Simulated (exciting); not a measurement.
## Ca2NF: the Ca L₂,₃ edge from the Bethe–Salpeter equation

Aim: the Ca L₂,₃ absorption edge of Ca2NF with the electron–hole interaction treated explicitly, and what each term of the kernel does.

Calculated with exciting sodium; X-ray absorption, core-level Bethe-Salpeter equation, exchange and statically screened direct term, Tamm-Dancoff, all-electron LAPW+lo LDA, spinor conduction states.

## Step 1: Starting point

It takes space group R-3m (No. 166, trigonal). The conventional cell has a = 3.543 Å, b = 3.543 Å, c = 17.465 Å, α = 90.00°, β = 90.00°, γ = 120.00°. Nearest to Ca lie 3 N at 2.40 Å and 3 F at 2.63 Å. Nearest to F lie 6 Ca at 2.63 Å. Nearest to N lie 6 Ca at 2.40 Å. Farther neighbours and most contacts between anions are not listed.

Coordinates:

```xyz
4
Lattice="1.7717 1.0229 5.8215 -1.7717 1.0229 5.8215 0.0000 -2.0458 5.8215" Properties=species:S:1:pos:R:3 pbc="T T T"
Ca    0.0000    0.0000   12.8993
Ca    0.0000    0.0000    4.5653
F     0.0000    0.0000    8.7323
N     0.0000    0.0000    0.0000
```

Differences between curves are given as r.m.s. difference over r.m.s. height.

## Step 2: Ground state

The species files are the program's own, with muffin-tin radii set in the input.

The input, input.xml:

```
<input>
  <title>Ca2NF</title>
  <structure speciespath="." autormt="false" epslat="1.0e-5">
    <crystal>
      <basevect>3.3481064063 1.9330301350 11.0010794904</basevect>
      <basevect>-3.3481064063 1.9330301350 11.0010794904</basevect>
      <basevect>0.0000000000 -3.8660602699 11.0010794904</basevect>
    </crystal>
    <species speciesfile="Ca.xml" rmt="2.464">
      <atom coord="0.7385980000 0.7385980000 0.7385980000"/>
      <atom coord="0.2614020000 0.2614020000 0.2614020000"/>
    </species>
    <species speciesfile="F.xml" rmt="2.300">
      <atom coord="0.5000000000 0.5000000000 0.5000000000"/>
    </species>
    <species speciesfile="N.xml" rmt="1.937">
      <atom coord="0.0000000000 0.0000000000 0.0000000000"/>
    </species>
  </structure>
  <groundstate do="fromscratch" xctype="LDA_PW" ngridk="4 4 4" rgkmax="7" gmaxvr="14" nempty="8" swidth="0.001" maxscl="100" epsengy="1e-5">
    <spin spinorb="true"/>
  </groundstate>
</input>
```

Command:

```bash
OMP_NUM_THREADS=1 mpirun -n 8 exciting
```

The program printed:

```text
EXCITING SODIUM started
********************************************************************************
* Ground-state run starting from atomic densities                              *
********************************************************************************
+ Starting initialization                                                      +
 Lattice vectors (cartesian) :
      3.3481064063      1.9330301350     11.0010794904
     -3.3481064063      1.9330301350     11.0010794904
      0.0000000000     -3.8660602699     11.0010794904
 Reciprocal lattice vectors (cartesian) :
      0.9383192385      0.5417388649      0.1903808716
     -0.9383192385      0.5417388649      0.1903808716
      0.0000000000     -1.0834777299      0.1903808716
 Unit cell volume                           :     427.1932968881
 Brillouin zone volume                      :       0.5806509963
 Species :    1 (Ca)
     parameters loaded from                 :    Ca.xml
     name                                   :    calcium
     nuclear charge                         :     -20.00000000
     electronic charge                      :      20.00000000
     atomic mass                            :   73057.72470000
     muffin-tin radius                      :       2.46400000
     # of radial points in muffin-tin       :     350
     atomic positions (lattice) :
       1 :   0.23859800  0.23859800  0.23859800
       2 :   0.76140200  0.76140200  0.76140200
 Species :    2 (F)
     parameters loaded from                 :    F.xml
     name                                   :    fluorine
     nuclear charge                         :      -9.00000000
     electronic charge                      :       9.00000000
     atomic mass                            :   34631.97043000
     muffin-tin radius                      :       2.30000000
     # of radial points in muffin-tin       :     250
     atomic positions (lattice) :
       1 :   0.00000000  0.00000000  0.00000000
 Species :    3 (N)
     parameters loaded from                 :    N.xml
     name                                   :    nitrogen
     nuclear charge                         :      -7.00000000
     electronic charge                      :       7.00000000
     atomic mass                            :   25532.72506000
     muffin-tin radius                      :       1.93700000
     # of radial points in muffin-tin       :     250
     atomic positions (lattice) :
       1 :   0.50000000  0.50000000  0.50000000
 Total number of atoms per unit cell        :       4
 Spin treatment                             :    spin-polarised
 Spin-orbit coupling is included
 Global magnetic field (cartesian) :        0.00000000   0.00000000   0.00000000
 non-collinear magnetisation
 Number of Bravais lattice symmetries       :      12
 Number of crystal symmetries               :      12
 k-point grid                               :       4    4    4
 Total number of k-points                   :      13
 k-point set is reduced with crystal symmetries
 R^MT_min * |G+k|_max (rgkmax)              :       7.00000000
 Species with R^MT_min                      :       3 (N)
 Maximum |G+k| for APW functions            :       3.61383583
 Maximum |G| for potential and density      :      14.00000000
 G-vector grid sizes                        :      54    54    54
 Total number of G-vectors                  :   19747
 Maximum angular momentum used for
     APW functions                          :       8
     computing H and O matrix elements      :       8
     potential and density                  :       8
     inner part of muffin-tin               :       2
 Total nuclear charge                       :     -56.00000000
 Total electronic charge                    :      56.00000000
 Total core charge                          :      24.00000000
 Total valence charge                       :      32.00000000
 Number of empty states                     :       8
 Total number of valence states             :      50
 Maximum Hamiltonian size                   :     371
 Maximum number of plane-waves              :     346
 Total number of local-orbitals             :      25
 Exchange-correlation type                  :       3
     Perdew-Wang, Phys. Rev. B 45, 13244 (1992)
 Smearing scheme                            :    Gaussian
 Smearing width                             :       0.00100000
 Using multisecant Broyden potential mixing
+ Ending initialization                                                        +
********************************************************************************
* Groundstate module started                                                   *
********************************************************************************
 Output level for this task is set to normal
+ Self-consistent loop started                                                 +
 Density and potential initialised from atomic data
+ SCF iteration number :    1                                                  +
 Total energy                               :     -1515.96907779
 _______________________________________________________________
 Fermi energy                               :        -0.01602465
 Kinetic energy                             :      1518.06812814
 Coulomb energy                             :     -2948.05872697
 Exchange energy                            :       -81.60840588
 Correlation energy                         :        -4.37007308
 No external B-field energy in total energy
 DOS at Fermi energy (states/Ha/cell)       :         0.00000000
 Electron charges :
     core                                   :        24.00000000
     core leakage                           :         0.00000007
     valence                                :        32.00000000
     interstitial                           :         2.48542882
     charge in muffin-tin spheres :
                  atom     1    Ca          :        18.15002554
                  atom     2    Ca          :        18.15002554
                  atom     3     F          :         9.41480727
                  atom     4     N          :         7.79971283
     total charge in muffin-tins            :        53.51457118
     total charge                           :        56.00000000
 Moments :
     interstitial                 :     0.00000000     0.00000000     0.00000000
     moment in muffin-tin spheres :
         atom     1    Ca         :    -0.00000000    -0.00000000    -0.00000000
         atom     2    Ca         :     0.00000000    -0.00000000     0.00000000
         atom     3     F         :     0.00000000    -0.00000000    -0.00000000
         atom     4     N         :     0.00000000    -0.00000000     0.00000000
     total moment in muffin-tins  :     0.00000000    -0.00000000    -0.00000000
     total moment                 :     0.00000000    -0.00000000    -0.00000000
 Estimated fundamental gap                  :         0.21384038
        valence-band maximum at    7      0.5000  0.5000  0.0000
     conduction-band minimum at    1      0.0000  0.0000  0.0000
[... further iterations ...]
| Convergence targets achieved. Performing final SCF iteration                 +
 Total energy                               :     -1511.53224100
 _______________________________________________________________
 Fermi energy                               :         0.13791495
 Kinetic energy                             :      1520.28656152
 Coulomb energy                             :     -2946.34999133
 Exchange energy                            :       -81.12467672
 Correlation energy                         :        -4.34413447
 No external B-field energy in total energy
 DOS at Fermi energy (states/Ha/cell)       :         0.00000000
 Electron charges :
     core                                   :        24.00000000
     core leakage                           :         0.00000007
     valence                                :        32.00000000
     interstitial                           :         3.10119375
     charge in muffin-tin spheres :
                  atom     1    Ca          :        18.38515100
                  atom     2    Ca          :        18.38515100
                  atom     3     F          :         9.34582707
                  atom     4     N          :         6.78267718
     total charge in muffin-tins            :        52.89880625
     total charge                           :        56.00000000
 Moments :
     interstitial                 :     0.00000000    -0.00000000    -0.00000000
     moment in muffin-tin spheres :
         atom     1    Ca         :    -0.00000000    -0.00000000    -0.00000000
         atom     2    Ca         :     0.00000000     0.00000000     0.00000000
         atom     3     F         :    -0.00000000     0.00000000    -0.00000000
         atom     4     N         :    -0.00000000    -0.00000000     0.00000000
     total moment in muffin-tins  :    -0.00000000     0.00000000    -0.00000000
     total moment                 :     0.00000000    -0.00000000    -0.00000000
 Estimated fundamental gap                  :         0.06291914
        valence-band maximum at    1      0.0000  0.0000  0.0000
     conduction-band minimum at    1      0.0000  0.0000  0.0000
+ Self-consistent loop stopped                                                 +
 STATE.OUT is written
********************************************************************************
* Groundstate module stopped                                                   *
********************************************************************************
 Total time spent (seconds)                 :        57.98
- CAUTION! Warnings have been written in file WARNING.OUT !                    -
| EXCITING SODIUM stopped                                                      =
```

Run time: 60 s. Hardware: 8 MPI ranks of Arm Neoverse V1, shared host.

The warnings file holds hints only, no warning.

The mesh shows a gap of 1.71 eV. Core levels (Dirac, from the valence top):

| atom | level | energy (eV) |
| --- | --- | --- |
| Ca | 1s1/2 | -3929.1 |
| Ca | 2s1/2 | -404.4 |
| Ca | 2p1/2 | -328.3 |
| Ca | 2p3/2 | -324.7 |
| F | 1s1/2 | -651.4 |
| N | 1s1/2 | -370.4 |

## Step 3: A richer basis for the empty states

Each species file gets more local orbitals, built from u and its energy derivative at 0.15 Ha and u at 0.9 Ha.

input.xml is that of step 2.

The input, SPECIES.xml, added lines:

```
<lo l="L">  <!-- L = 0, 1, 2 -->
  <wf matchingOrder="0" trialEnergy="0.1500" searchE="false"/>
  <wf matchingOrder="1" trialEnergy="0.1500" searchE="false"/>
  <wf matchingOrder="0" trialEnergy="0.9000" searchE="false"/>
</lo>
```

Command:

```bash
OMP_NUM_THREADS=1 mpirun -n 8 exciting
```

The program printed:

```text
EXCITING SODIUM started
********************************************************************************
* Ground-state run starting from atomic densities                              *
********************************************************************************
+ Starting initialization                                                      +
[... lattice and species ...]
 Spin treatment                             :    spin-polarised
 Spin-orbit coupling is included
[...]
+ Self-consistent loop stopped                                                 +
 STATE.OUT is written
********************************************************************************
* Groundstate module stopped                                                   *
********************************************************************************
 Total time spent (seconds)                 :        65.08
- CAUTION! Warnings have been written in file WARNING.OUT !                    -
| EXCITING SODIUM stopped                                                      =
[key lines of the parts left out:]
Total energy                               :     -1511.53383714
Fermi energy                               :         0.13790578
```

The job ended after 66 s (8 MPI ranks).

Against the first ground state the total energy moves by -11 meV an atom and the gap by 0.00 eV.

(Part 1 of 3 ends here.)

[Banner, clock and machine lines of the logs are left out without a mark of their own.]

[Logs are printed without paths, hosts, clocks, repeated set-up lines and the standing remarks that a program may print on its own settings, such as how far it seeks lower states.]

[Hosts, paths, dates, database ids (printed as entryN), source tags and the programs' standing remarks are cut or masked in the printed files.]
